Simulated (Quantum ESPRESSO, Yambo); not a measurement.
# A GW chain in Yambo: Mg2Ge (Fm-3m), part 2 of 3

Aim: the G0W0 gap of Mg2Ge (Fm-3m) on PBE, step by step.

Quantum ESPRESSO 7.5 and Yambo 5.3.0; PBE and many-body steps on it, plane waves. Known limits of the many-body steps: not at the basis limit; no spin-orbit coupling; coarse k mesh.

So far. Step 2 (Ground state): The gap is indirect, with the least direct gap 0.91 eV higher. Step 3 (Bands along the symmetry lines): The gap is 0.135 eV, as in the run before at this level.

The database entry behind the starting cell differs from later determinations by our own check (0.1 to 0.3 % short, probably kX units), so it need not match the best structure at ambient conditions.

### Step 4. Empty states on the mesh, 4×4×4 mesh, 131 bands

Level of this step: DFT, PBE, plane waves, norm-conserving pseudopotentials (Quantum ESPRESSO).

The sums over transitions need many empty states on a uniform mesh; this step solves for them.

The input, pw.in:

```
&control
  calculation = 'nscf'
  prefix = 'x'
  outdir = 'o'
  pseudo_dir = 'pseudo'
/
&system
  ibrav = 0
  nat = 3
  ntyp = 2
  ecutwfc = 116.0
  nbnd = 131
  force_symmorphic = .true.
/
&electrons
  conv_thr = 1e-9
  electron_maxstep = 80
  diago_full_acc = .true.
  diago_thr_init = 5e-6
/
ATOMIC_SPECIES
  Mg 24.305 Mg.upf
  Ge 72.63 Ge.upf
CELL_PARAMETERS angstrom
  0.0000000000 3.1890000000 3.1890000000
  3.1890000000 0.0000000000 3.1890000000
  3.1890000000 3.1890000000 -0.0000000000
ATOMIC_POSITIONS crystal
  Mg 0.2500000000 0.2500000000 0.2500000000
  Mg 0.7500000000 0.7500000000 0.7500000000
  Ge 0.0000000000 0.0000000000 0.0000000000
K_POINTS automatic
  4 4 4 0 0 0
```

Run with:

```sh
$ OMP_NUM_THREADS=1 mpirun -n 4 pw.x -nk 4 -in pw.in > pw.out
```

The log of the run:

```text
[banner, memory and clock lines left out]
Program PWSCF v.7.5 starts

     Atomic positions and unit cell read from directory:
     o/x.save/

     Message from routine setup:
     using ibrav=0 with symmetry is DISCOURAGED, use correct ibrav instead

     G-vector sticks info

     bravais-lattice index     =            0
     lattice parameter (alat)  =       8.5225  a.u.
     unit-cell volume          =     437.7137 (a.u.)^3
     number of atoms/cell      =            3
     number of atomic types    =            2
     number of electrons       =        42.00
     number of Kohn-Sham states=          131
     kinetic-energy cutoff     =     116.0000  Ry
     charge density cutoff     =     464.0000  Ry
     Exchange-correlation= PBE
                           (   1   4   3   4   0   0   0)

     celldm(1)=   8.522527  celldm(2)=   0.000000  celldm(3)=   0.000000
     celldm(4)=   0.000000  celldm(5)=   0.000000  celldm(6)=   0.000000

     crystal axes: (cart. coord. in units of alat)
               a(1) = (   0.000000   0.707107   0.707107 )
               a(2) = (   0.707107   0.000000   0.707107 )
               a(3) = (   0.707107   0.707107  -0.000000 )

     reciprocal axes: (cart. coord. in units 2 pi/alat)
               b(1) = ( -0.707107  0.707107  0.707107 )
               b(2) = (  0.707107 -0.707107  0.707107 )
               b(3) = (  0.707107  0.707107 -0.707107 )
     Pseudo is Norm-conserving, Zval = 10.0
     Generated using ONCVPSP code by D. R. Hamann
     Using radial grid of 1510 points,  4 beta functions with:
     Pseudo is Norm-conserving + core correction, Zval = 22.0
     Generated using ONCVPSP code by D. R. Hamann
     Using radial grid of 1560 points,  6 beta functions with:
     Mg               10.00    24.30500     Mg( 1.00)
     Ge               22.00    72.63000     Ge( 1.00)

     48 Sym. Ops., with inversion, found

   Cartesian axes

     site n.     atom                  positions (alat units)
         1        Mg     tau(   1) = (   0.3535534   0.3535534   0.3535534  )
         2        Mg     tau(   2) = (   1.0606602   1.0606602   1.0606602  )
         3        Ge     tau(   3) = (   0.0000000   0.0000000   0.0000000  )

     number of k points=     8
                       cart. coord. in units 2pi/alat
        k(    1) = (   0.0000000   0.0000000   0.0000000), wk =   0.0312500
        k(    2) = (   0.1767767   0.1767767  -0.1767767), wk =   0.2500000
        k(    3) = (  -0.3535534  -0.3535534   0.3535534), wk =   0.1250000
[...]
k(    7) = (  -0.7071068   0.0000000   0.0000000), wk =   0.0937500
        k(    8) = (  -0.7071068   0.3535534   0.0000000), wk =   0.1875000

     Dense  grid:    74129 G-vectors     FFT dimensions: (  60,  60,  60)

     The potential is recalculated from file :
     o/x.save/charge-density

     Starting wfcs are   23 randomized atomic wfcs +  108 random wfcs

     Band Structure Calculation

     End of band structure calculation

          k = 0.0000 0.0000 0.0000 (  9257 PWs)   bands (ev):

  -155.2769-102.4054-102.4054-102.4054 -68.6299 -68.6270 -35.4075 -35.4075
   -35.4075 -35.3938 -35.3938 -35.3938 -16.1335 -16.1335 -16.1335 -16.1154
   -16.1154  -2.2447   7.5212   7.5212   7.5212   8.5667  10.3316  10.3316
    10.3316  13.6507  13.6507  13.6739  14.5997  14.5997  14.5997  18.3910
[...]
[... 5 further rows ...]
[...]
75.9967  80.8826  80.8826

          k = 0.1768 0.1768-0.1768 (  9258 PWs)   bands (ev):

  -155.2769-102.4054-102.4054-102.4054 -68.6295 -68.6275 -35.4057 -35.4056
[...]
[... 5 further rows ...]
[...]
79.5458  79.7858  79.7859

          k =-0.3536-0.3536 0.3536 (  9264 PWs)   bands (ev):

  -155.2769-102.4054-102.4054-102.4054 -68.6285 -68.6285 -35.4012 -35.4009
[...]
51.2502  51.5717  51.5717  51.8001  51.9257  51.9257  52.5018  52.5018
     [... 5 further rows ...]
    75.3369  76.2455  76.4614  76.4614  79.8501  79.8501  80.2255  80.2255
    81.1322  82.0187  82.0219

          k = 0.3536 0.0000 0.0000 (  9229 PWs)   bands (ev):

     [... further k-points ...]

     highest occupied, lowest unoccupied level (ev):     7.5212    7.6559

     XML data file, pseudopotentials, collected wavefunctions
```

Elapsed: 20 s, on 4 MPI ranks of Arm Neoverse V1, shared host; peak memory 0.66 GiB; 78 s of CPU time.

Numbers from this step:

```
gap                                                           : 0.1347 eV
k of the valence top                                          : 0, 0, 0
k of the conduction bottom                                    : 0, -0.5, -0.5
least direct gap                                              : 1.045 eV
k points computed                                             : 8
lowest point of the top converged band, above the valence top : 72.1623 eV
```

On this mesh the gap is 0.135 eV.

### Step 5. Conversion and set-up

This step: Yambo 5.3.0; conversion and set-up on PBE, plane waves, norm-conserving pseudopotentials.

The states are converted to the many-body program's format and the q mesh is built.

Run with:

```sh
$ (cd o/x.save; p2y > p2y.log; mv SAVE ../..); yambo > setup.log
```

The log of the run:

```text
 Yambo, version 5.3.0

 [02] CORE Variables Setup
 =========================

  [02.01] Unit cells
  ==================

  Cell kind             :  FCC
  Atoms in the cell     :  Mg  Ge
  number of Mg atoms    :  2
  number of Ge atoms    :  1

  List of atomic masses
  Mass of Mg    :  24.30500
  Mass of Ge    :  72.63000

  List of atomic coordinates    : [cc]
  Mg1       :  3.013168  3.013168  3.013168  order 1
  Mg2       :  9.039505  9.039505  9.039505  order 2
  Ge1       :  0.000000  0.000000  0.000000  order 3

  Alat factors          :  6.026337  6.026337  6.026337 [a.u.]
  Direct lattice volume :  437.7137 [a.u.]
  Direct lattice vectors:  A[ 1 ]  A[ 2 ]  A[ 3 ]
   A[ 1 ]:  0.000000  1.000000  1.000000  [iru]
   0.000000  6.026337  6.026337  [cc]
   A[ 2 ]:  1.000000  0.000000  1.000000  [iru]
   6.026337  0.000000  6.026337  [cc]
   A[ 3 ]:  1.000000  1.000000 -0.000000  [iru]
   6.026337  6.026337 -0.000000  [cc]

  Recip. lattice volume :  0.566695 [a.u.]
  Recip. lattice vectors:  B[ 1 ]  B[ 2 ]  B[ 3 ]
   B[ 1 ]: -0.500000  0.500000  0.500000  [iku]
  -0.521311  0.521311  0.521311  [cc]
   B[ 2 ]:  0.500000 -0.500000  0.500000  [iku]
   0.521311 -0.521311  0.521311  [cc]
   B[ 3 ]:  0.500000  0.500000 -0.500000  [iku]
   0.521311  0.521311 -0.521311  [cc]

  [02.02] Symmetries
  ==================

  Inversion symmetry    : yes
  Spatial inversion     : yes
  Inversion index       :  25
  K-space Time-reversal : no
  Magnetic symmetries   : no
  Group table correct   : yes
  Symmetries units      :  [cc]

   [S  1]:   1.0000      0.34643E-16  0.34643E-16  0.34643E-16   1.0000     -0.34643E-16 -0.34643E-16 -0.34643E-16   1.0000
   [S  2]:  -1.0000     -0.34643E-16  0.34643E-16 -0.34643E-16  -1.0000     -0.34643E-16  0.34643E-16  0.34643E-16   1.0000
   [S  3]:  -1.0000      0.34643E-16 -0.34643E-16 -0.34643E-16   1.0000      0.34643E-16  0.34643E-16 -0.34643E-16  -1.0000
[...]
[... 36 further rows ...]
   [S 47]:  0.34643E-16   1.0000     -0.34643E-16 -0.34643E-16  0.34643E-16  -1.0000       1.0000     -0.34643E-16  0.34643E-16
   [S 48]:  0.34643E-16  -1.0000      0.34643E-16 -0.34643E-16 -0.34643E-16   1.0000       1.0000      0.34643E-16 -0.34643E-16

  [02.03] Reciprocal space
  ========================

  nG shells         :   572
  nG charge         :   74129
  nG WFs            :  10807
  nC WFs            :   9272
  G-vecs. in first 57 shells:  [ Number ]
     1    9   15   27   51   59   65   89  113
    137   169   181   229   259   283   307   331   339
    387   411   459   531   537   561   609   645   701
[...]
2109  2133  2229
  ...
  Shell energy in first 57 shells:  [ mHa ]
[...]
14131.8      14539.4      14675.3      15626.5      15762.3      16305.9      16713.5      17392.9      17800.6
[...]
K/Q-points units:
  rlu = crystal or reduced units; cc = cartesian coordinates; iku = interal k-units

  K [1]          [rlu]:  0.000000  0.000000  0.000000
         WF components:   9257
  K [2]          [rlu]: -0.90851E-17  0.47927E-17  0.25000
         WF components:   9258
  K [3]          [rlu]:  0.15901E-16  0.15901E-16 -0.50000
         WF components:   9264
  K [4]          [rlu]: -0.10433E-16  0.25000      0.25000
         WF components:   9229
  K [5]          [rlu]:  0.23852E-16  0.25000     -0.50000
         WF components:   9232
  [... 2 further k-points ...]
  K [8]          [rlu]:  0.250000 -0.500000 -0.250000
         WF components:   9224

  [02.05] Energies & Occupations
  ==============================

  [X] === General ===
  [X] Electronic Temperature                        :  0.000000  0.000000 [eV K]
  [X] Bosonic    Temperature                        :  0.000000  0.000000 [eV K]
  [X] Finite Temperature mode                       : no
  [X] El. density                                   :  0.64752E+24 [cm-3]
  [X] Fermi Level                                   :  7.521219 [eV]

  [X] === Gaps and Widths ===
  [X] Conduction Band Min                           :  0.134711 [eV]
  [X] Valence Band Max                              :  0.000000 [eV]
  [X] Filled Bands                                  :  21
  [X] Empty Bands                                   :   22  131
  [X] Direct Gap                                    :  1.045468 [eV]
  [X] Direct Gap localized at k                     :  1
  [X] Indirect Gap                                  :  0.134711 [eV]
  [X] Indirect Gap between kpts                     :   1   7
  [X] Last valence band width                       :  2.717375 [eV]
  [X] 1st conduction band width                     :  2.645847 [eV]

  E @ K [1]:  [eV]
  -162.7981 -109.9266 -109.9266 -109.9266  -76.1511  -76.1482  -42.9288  -42.9288
  -42.92875 -42.91499 -42.91499 -42.91499 -23.65475 -23.65475 -23.65475 -23.63667
   -23.637      -9.7659     -0.11520E-08 -0.90683E-09   0.0000       1.0455       2.8104       2.8104
[...]
occ @ K [1]
[...]
E @ K [2]:  [eV]
[...]
occ @ K [2]
[...]
E @ K [3]:  [eV]
[...]
occ @ K [3]
[...]
E @ K [4]:  [eV]
[...]
occ @ K [4]
[...]
E @ K [5]:  [eV]
[...]
occ @ K [5]
[...]
[... 2 further k-points ...]
  E @ K [8]:  [eV]
[...]
occ @ K [8]
[...]
0.000000  0.000000  0.000000  0.000000  0.000000  0.000000  0.000000  0.000000
   0.000000  0.000000  0.000000  0.000000  0.000000  0.000000  0.000000  0.000000

 [03] Transferred momenta grid and indexing
 ==========================================

 IBZ Q-points                                      :   8
 BZ  Q-points                                      :   64

 K/Q-points units:
 rlu = crystal or reduced units; cc = cartesian coordinates; iku = interal k-units

 Q [1]          [rlu]:  0.000000  0.000000  0.000000
 Q [2]          [rlu]: -0.35706E-16 -0.79505E-17  0.25000
 Q [3]          [rlu]:  0.15901E-16  0.15901E-16 -0.50000
[...]
Q [7]          [rlu]:  0.20865E-16 -0.50000     -0.50000
 Q [8]          [rlu]:  0.250000 -0.500000 -0.250000

  [03.01] X indexes
  =================

   [03.01.01] Sigma indexes
   ========================

 [06] Game Over & Game summary
```

[end of part 2 of 3]

[Paths, hosts, dates, memory and timing lines, banners, echoed tables and standing remarks are left out of the program output.]

[Logs are printed without paths, hosts, clocks, repeated set-up lines and the standing remarks that a program may print on its own settings, such as how far it seeks lower states.]

[Runs of the session that timed out or met a known fault of the program may be left out.]

[Hosts, paths, dates, database ids (printed as entryN), source tags and the programs' standing remarks are cut or masked in the printed files.]
